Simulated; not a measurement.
**HfSeS (model structure): accuracy against cost in an optics calculation**

Numerical settings are varied one series at a time, to find where the response of HfSeS (model structure) stops changing and what that costs.

Program: an electronic-structure code. Level of theory: DFT, PBE, plane-wave PAW, default files, scalar-relativistic, independent-particle optical response without local fields. Results are calculated unless marked as measured.

## 1. The starting structure

The cell holds 3 atoms: 1 Hf, 1 Se and 1 S. Its edges and angles: a = 3.750 Å, b = 6.495 Å, c = 29.795 Å, α = 90.0°, β = 90.0°, γ = 150.0°. All Zr replaced by Hf in a single layer of ZrSeS. Vacuum lies along c. The height across the vacuum is the one that the program set for its solve, not the one typed.

## 2. Relaxation

The structure was built or cut out here, so it is relaxed before any spectrum is computed.

Contents of input.yaml:

```yaml
crystal:
  lattice:
    - [3.75002383, 0.0, 0.0]
    - [-5.62503575, 3.2476159, 0.0]
    - [0.0, 0.0, 18.99728789]
  atoms:
    - { symbol: Hf, position: [0.0, 0.0, 0.49384164] }
    - { symbol: Se, position: [0.0, 0.66666667, 0.57888726] }
    - { symbol: S, position: [0.0, 0.33333333, 0.42111274] }
  periodic: [true, true, false]
kpoints:
  mp_grid: { grid: [12, 12, 1] }
scf:
  occupations: { method: fermi_dirac, width: 0.05 }
hamiltonian:
  xc: pbe
  pseudopotentials: { kind: paw }
output:
  forces: true
  stress: true
relax:
  f_tol: 0.02
  max_steps: 50
  cell: {}
```

Command:

```console
dft run input.yaml --threads 4 --pin off --max-ram 8192MiB --backend cpu --events-out ev --progress --plain --runs-dir out
```

Numbers of over 12 decimals in the logs are rounded to 6 here.

Output:

```text
[...]
F+E_penalty+E_count = -22096.87025583 eV   max|allowed force component| = 2.474e-4 eV/Å   (the final SCF, on the basis selected at the relaxed cell)
  cell:  # Å, volume = 355.4063 Å³
    - [3.711322, 2.8569595748468437e-9, 0]
    - [-5.566983, 3.214099, 0]
    - [0, 0, 29.794576]
  atoms:
    - { symbol: Hf, position: [0, 0, 0.314845] }
    - { symbol: Se, position: [3.3306690738754696e-16, 0.666667, 0.369470] }
    - { symbol: S, position: [1.1102230246251565e-16, 0.333333, 0.268172] }
[key lines of the parts left out:]
SCF converged after 7 iterations
Free energy (F): -22096.870256 eV
Fermi energy:    -5.408603 eV
P = ½ c Tr σ = -0.0026 N/m
```

It took 20 s on 4 threads of Arm Neoverse V2, shared host; peak memory 0.77 GiB; 76 s of CPU time.

The relaxation ends with a largest force component of 2.5e-4 eV/Å.

## 3. Ground state and bands

First the ground state: is it a metal or has it a gap?

Contents of input.yaml:

```yaml
crystal:
  lattice:
    - [3.7113221297, 2.9e-09, 0.0]
    - [-5.5669831971, 3.2140992417, 0.0]
    - [0.0, 0.0, 29.7945759563]
  atoms:
    - { symbol: Hf, position: [0.0, 0.0, 0.3148446795] }
    - { symbol: Se, position: [0.0, 0.6666666667, 0.3694699376] }
    - { symbol: S, position: [0.0, 0.3333333333, 0.2681721623] }
  periodic: [true, true, false]
kpoints:
  mp_grid: { grid: [12, 12, 1] }
  band_path:
    path:
      - [0.0, 0.0, 0.0]
      - [0.5, -0.5, 0.0]
      - [0.33333333, 0.0, 0.0]
      - [0.0, 0.0, 0.0]
    npoints: 16
scf:
  occupations: { method: fermi_dirac, width: 0.05 }
  n_extra_bands: 7
hamiltonian:
  xc: pbe
  pseudopotentials: { kind: paw }
output:
  forces: true
  stress: true
  populations: true
  write_bands: true
```

Output:

```text
[...]
Crystal: 3 atoms, lattice volume = 355.406 Å³
Basis set: ecut = 420 eV, 6987 PW (Γ), exchange–correlation on 50×90×400 points (8 copies of the dense FFT grid, shifted against one another)
Bands: 31, of which v1, the nominal top of the filled ones, is band 24 counted from 1 (23 counted from 0)
[...]
k-points: 19 of 144 (time reversal used)
[...]
SCF 1 converged in 8 iterations: F = -22096.870256 eV  dr2 = 2.13e-8
[...]
SCF converged after 8 iterations
Free energy (F): -22096.870256 eV
[...]
Fermi energy:    -5.408512 eV
[...]
```

Elapsed: 10 s, on 4 threads; peak memory 0.86 GiB.

There is a gap, 0.84 eV on the path, so no carriers' term is needed.

## 4. Spectrum

With the density converged, the vertical transitions are summed over the zone.

input.yaml, the sections that differ from step 3:

```yaml
kpoints:
  mp_grid: { grid: [12, 12, 1] }
scf:
  occupations: { method: fixed }
output:
  optics:
    e_range: [0, 15]
    de: 0.05
    sigma: 0.15
    nscf_kmesh: { grid: [30, 30, 1] }
    bands: { spectra_wanted_up_to: 15 }
# crystal, hamiltonian: as in step 3
```

Output:

```text
[...]
Crystal: 3 atoms, lattice volume = 355.406 Å³
Basis set: ecut = 420 eV, 6987 PW (Γ)
Bands: 29, of which v1, the nominal top of the filled ones, is band 24 counted from 1 (23 counted from 0)
[...]
k-points: 19 of 144 (time reversal used)
[...]
SCF 1 converged in 12 iterations: F = -22096.870298 eV  dr2 = 5.75e-12
[...]
SCF converged after 12 iterations
Free energy (F): -22096.870298 eV
[...]
Fermi energy:    -5.801282 eV
[...]
(head of the table of spectra)
# eps_inf(xx yy zz) = 3.402961 3.402961 2.225861
# eps_inf_bands = all
# eps_inf_summed_bands(xx yy zz) = 3.392932 3.392932 2.215932
# eps_inf_completed(xx yy zz) = 3.402961 3.402961 2.225861
# k_sum = mesh_cells
# eps2_relative_error = 0.0057
# eps_inf_relative_error = 0.0041
# f_sum_n_eff(xx yy zz) = 22.484137 22.484137 22.490251 of n_electrons = 48.000000
# f_sum_n_eff_momentum_only(xx yy zz) = 22.378518 22.378518 22.393299
# n_bands = 85
# n_bands_set_by = photon_energy
# valid_up_to_ev = 21.208186
# evaluated_top_ev = 86.350000
# all_electron_strengths = true
# band_completion = completed
# lanczos_steps = 5
# wanted_up_to_ev = 15.000000
# change_inside_cells = 0.0000 (estimated)
```

The job ended after 2.6 min (4 threads; peak memory 3 GiB).

The absorbance of the free sheet, E ∥ x or y has structure finer than the step of the table below, so its rows give means over 0.5 eV, whole bins alone (the curve runs from 0 to 15 eV). Peaks (eV: height): 2.15: 19.5, 5.15: 15.9, 6.10: 16.8, 11.60: 8.07.

Absorbance of the free sheet, E ∥ x or y against photon energy; means over each step:

photon energy (eV), absorbance of the free sheet, E ∥ x or y (%) and a bar:
```
      1.0        0.0 
      1.5        1.0 ##
      2.0       13.3 ##########################
      2.5        9.8 ###################
      3.0        3.9 ########
      3.5        3.2 ######
      4.0        4.6 #########
      4.5        7.3 ##############
      5.0       12.5 ########################
      5.5       13.5 ##########################
      6.0       15.4 ##############################
      6.5       14.3 ############################
      7.0       12.9 #########################
      7.5       10.2 ####################
      8.0       10.5 ####################
      8.5        9.8 ###################
      9.0        9.5 ###################
      9.5       10.0 ####################
     10.0        8.5 #################
     10.5        7.1 ##############
     11.0        5.8 ###########
     11.5        7.4 ###############
     12.0        7.6 ###############
     12.5        7.7 ###############
     13.0        6.9 #############
     13.5        6.5 #############
     14.0        6.1 ############
     14.5        4.8 #########
```

## 5. K-mesh of the sum at mesh points

A plain sum over mesh points converges slowly, because sharp features of the joint density of states are sampled at few places.

Changes to input.yaml since step 4:

```diff
@@ -22,3 +22,4 @@
     sigma: 0.15
-    nscf_kmesh: { grid: [30, 30, 1] }
+    nscf_kmesh: { grid: [12, 12, 1] }
+    kdotp_interpolation: "off"
     bands: { spectra_wanted_up_to: 15 }
```

The other runs of the series differ from it in this setting alone.

| k-mesh of the sum at mesh points | static polarisability along x (Å) | against the last (%) | curve against the last (%) | time | memory (GiB) |
| --- | --- | --- | --- | --- | --- |
| 12×12×1 | 5.816 | +2.09 | 16.7 | 30 s | 1.1 |
| 15×15×1 | 5.727 | +0.51 | 12.3 | 40 s | 1.2 |
| 21×21×1 | 5.699 | +0.03 | 6.1 | 65 s | 1.7 |
| 29×29×1 | 5.698 | +0.00 | 2.3 | 1.9 min | 2.7 |
| 38×38×1 | 5.698 | +0.00 | 0.7 | 3 min | 4 |
| 52×52×1 | 5.698 | +0.00 | 0.0 | 5.2 min | 6.9 |

The curve's departure is the area between Im ε of a run and of the last, over the area under the last, as far as both reach. Times are for 4 threads of Arm Neoverse V2, shared host.

The absorbance of the free sheet has structure finer than the step of the table below, so its rows give means over 0.5 eV, whole bins alone (the curve runs from 0 to 15 eV). Peaks (eV: height): 12×12×1 2.05: 19.3, 2.65: 13.7, 5.15: 15.9, 6.10: 16.6, 8.05: 11.8, 12.55: 8.80; 29×29×1 2.15: 20.0, 5.15: 15.9, 6.10: 16.9, 12.05: 8.01; 52×52×1 2.15: 19.5, 5.15: 15.9, 6.10: 16.8, 11.60: 8.07.

The runs together. Absorbance of the free sheet against photon energy; means over each step:

| photon energy (eV) | 12×12×1 (%) | 29×29×1 (%) | 52×52×1 (%) |
| --- | --- | --- | --- |
| 1.0 | 2.3e-4 | 4.8e-5 | 3.7e-5 |
| 1.5 | 1.47 | 1.04 | 1.04 |
| 2.0 | 13.9 | 13.4 | 13.3 |
| 2.5 | 9.70 | 9.70 | 9.82 |
| 3.0 | 3.66 | 3.90 | 3.93 |
| 3.5 | 2.91 | 3.23 | 3.18 |
| 4.0 | 4.39 | 4.62 | 4.60 |
| 4.5 | 7.63 | 7.30 | 7.29 |
| 5.0 | 12.4 | 12.5 | 12.5 |
| 5.5 | 13.7 | 13.4 | 13.5 |
| 6.0 | 15.2 | 15.4 | 15.4 |
| 6.5 | 14.1 | 14.2 | 14.3 |
| 7.0 | 13.1 | 12.9 | 12.9 |
| 7.5 | 10.4 | 10.2 | 10.2 |
| 8.0 | 10.5 | 10.4 | 10.4 |
| 8.5 | 9.42 | 9.81 | 9.78 |
| 9.0 | 9.85 | 9.56 | 9.54 |
| 9.5 | 9.97 | 10.0 | 10.0 |
| 10.0 | 8.30 | 8.54 | 8.53 |
| 10.5 | 7.30 | 7.08 | 7.08 |
| 11.0 | 5.52 | 5.75 | 5.76 |
| 11.5 | 7.50 | 7.44 | 7.44 |
| 12.0 | 7.57 | 7.62 | 7.62 |
| 12.5 | 7.91 | 7.66 | 7.66 |
| 13.0 | 6.63 | 6.89 | 6.89 |
| 13.5 | 6.80 | 6.49 | 6.49 |
| 14.0 | 5.78 | 6.11 | 6.12 |
| 14.5 | 4.98 | 4.80 | 4.80 |

From 15×15×1 on, the result stays within 1 % of the last run, at 13 % of its time. The whole curve is within 5 % from 29×29×1 on.

## 6. K-mesh with k·p interpolation

Interpolation inside the mesh's cells should converge on much coarser meshes.

Changes to input.yaml since step 5:

```diff
@@ -23,3 +23,2 @@
     nscf_kmesh: { grid: [12, 12, 1] }
-    kdotp_interpolation: "off"
     bands: { spectra_wanted_up_to: 15 }
```

The other runs of the series differ from it in this setting alone.

| k-mesh with k·p interpolation | static polarisability along x (Å) | against the last (%) | main peak (eV) | curve against the last (%) | time | memory (GiB) |
| --- | --- | --- | --- | --- | --- | --- |
| 12×12×1 | 5.698 | +0.00 | 2.14 | 0.0 | 49 s | 1.4 |
| 15×15×1 | 5.697 | -0.00 | 2.14 | 0.0 | 67 s | 1.5 |
| 21×21×1 | 5.698 | +0.01 | 2.14 | 0.0 | 1.7 min | 1.9 |
| 30×30×1 | 5.697 | -0.00 | 2.14 | 0.1 | 2.6 min | 3 |
| 42×42×1 | 5.697 | +0.00 | 2.14 | 0.0 | 4.6 min | 4.8 |

Times are for 4 threads of Arm Neoverse V2, shared host.

The absorbance of the free sheet has structure finer than the step of the table below, so its rows give means over 0.5 eV, whole bins alone (the curve runs from 0 to 15 eV). Peaks (eV: height): 12×12×1 = 21×21×1 2.15: 19.5, 5.15: 15.8, 6.10: 16.8, 11.60: 8.07; 42×42×1 2.15: 19.5, 5.15: 15.8, 6.10: 16.8, 11.60: 8.07.

The runs together. Absorbance of the free sheet against photon energy; means over each step:

| photon energy (eV) | 12×12×1 = 21×21×1 (%) | 42×42×1 (%) |
| --- | --- | --- |
| 1.0 | 3.6e-5 | 3.6e-5 |
| 1.5 | 1.03 | 1.03 |
| 2.0 | 13.3 | 13.3 |
| 2.5 | 9.84 | 9.84 |
| 3.0 | 3.93 | 3.93 |
| 3.5 | 3.18 | 3.18 |
| 4.0 | 4.60 | 4.60 |
| 4.5 | 7.29 | 7.29 |
| 5.0 | 12.5 | 12.5 |
| 5.5 | 13.5 | 13.5 |
| 6.0 | 15.4 | 15.4 |
| 6.5 | 14.3 | 14.3 |
| 7.0 | 12.9 | 12.9 |
| 7.5 | 10.2 | 10.2 |
| 8.0 | 10.4 | 10.4 |
| 8.5 | 9.78 | 9.78 |
| 9.0 | 9.54 | 9.54 |
| 9.5 | 10.0 | 10.0 |
| 10.0 | 8.53 | 8.53 |
| 10.5 | 7.08 | 7.08 |
| 11.0 | 5.76 | 5.76 |
| 11.5 | 7.44 | 7.44 |
| 12.0 | 7.61 | 7.62 |
| 12.5 | 7.66 | 7.66 |
| 13.0 | 6.89 | 6.89 |
| 13.5 | 6.49 | 6.49 |
| 14.0 | 6.12 | 6.12 |
| 14.5 | 4.80 | 4.80 |

Even the cheapest run, 12×12×1, lies within 1 % of the last. The whole curve is within 5 % from 12×12×1 on.

## 7. Number of bands

Each empty band adds transitions at higher energy and a little to the static response.

Changes to input.yaml since step 6:

```diff
@@ -22,3 +22,3 @@
     sigma: 0.15
-    nscf_kmesh: { grid: [12, 12, 1] }
-    bands: { spectra_wanted_up_to: 15 }
+    nscf_kmesh: { grid: [30, 30, 1] }
+    bands: { spectra_wanted_up_to: 6 }
```

The other runs of the series differ from it in this setting alone.

| number of bands | polarisability from the summed bands alone (angstrom) | against the last (%) | main peak (eV) | time | memory (GiB) |
| --- | --- | --- | --- | --- | --- |
| 36 bands | 5.484 | -3.57 | 2.14 | 89 s | 2.5 |
| 54 bands | 5.651 | -0.63 | 2.14 | 2 min | 2.9 |
| 85 bands | 5.674 | -0.24 | 2.14 | 2.6 min | 3 |
| 168 bands | 5.682 | -0.09 | 2.14 | 6.2 min | 3.7 |
| 317 bands | 5.687 | +0.00 | 2.14 | 20 min | 6 |

Times are for 4 threads of Arm Neoverse V2, shared host.

The runs together. The absorbance of the free sheet, 36 bands = 85 bands = 317 bands by photon energy; read off at these points:

| photon energy (eV) | absorbance of the free sheet, 36 bands = 85 bands = 317 bands (%) |
| --- | --- |
| 1.20 | 7.6e-5 |
| 1.40 | 0.0514 |
| 1.60 | 1.48 |
| 1.80 | 5.14 |
| 2.00 | 15.0 |
| 2.15 | 19.5 |
| 2.20 | 18.7 |
| 2.40 | 11.6 |
| 2.60 | 7.28 |
| 2.80 | 5.09 |
| 3.00 | 3.81 |
| 3.20 | 3.02 |
| 3.40 | 2.76 |
| 3.60 | 3.48 |
| 3.80 | 4.05 |
| 4.00 | 4.48 |
| 4.20 | 5.36 |
| 4.40 | 7.16 |
| 4.60 | 7.66 |
| 4.80 | 8.53 |
| 5.00 | 12.9 |
| 5.15 | 15.9 |
| 5.20 | 15.5 |
| 5.40 | 13.2 |
| 5.60 | 13.3 |
| 5.80 | 13.8 |
| 6.00 | 15.6 |
| 6.20 | 16.2 |

From 54 bands on, the result stays within 1 % of the last run, at 9.7 % of its time. With the program's estimate for the higher bands added, the runs give 5.697 to 5.698, so the estimate removes most of this error.

## 8. Summary of results

```json
{"k-mesh of the sum at mesh points": "15×15×1 (5.727 Å, 40 s)", "k-mesh with k·p interpolation": "12×12×1 (5.698 Å, 49 s)", "number of bands": "54 bands (5.651 angstrom, 2 min)"}
```

What this shows: Settings that hold the static response within 1 %: number of bands (summed bands alone): 54 bands; k-mesh of the sum at mesh points: 15×15×1; k-mesh with k·p interpolation: 12×12×1. The static response is most sensitive to the number of bands (summed bands alone), where the cheapest run is off by 3.6 %. For the whole curve within 5 %: k-mesh of the sum at mesh points: 29×29×1; k-mesh with k·p interpolation: 12×12×1. Converging each setting alone doesn't prove that they hold together. Convergence concerns the numerics only. Excitons and phonon-assisted transitions are missing, and so are local fields; PBE gaps are as a rule too small, which pulls the onset down and the polarisability up. In the base run ε includes the program's bounded estimate of what the bands above those summed add. Spin-orbit coupling is left out although heavy atoms are present. In the base run the cell is 29.8 Å high, and the in-plane polarisability is (ε − 1) times that height over 4π; a run in another cell uses its own height.

[Logs are printed without paths, hosts, clocks, repeated set-up lines and the standing remarks that a program may print on its own settings, such as how far it seeks lower states.]

[Hosts, paths, dates, database ids (printed as entryN), source tags and the programs' standing remarks are cut or masked in the printed files.]
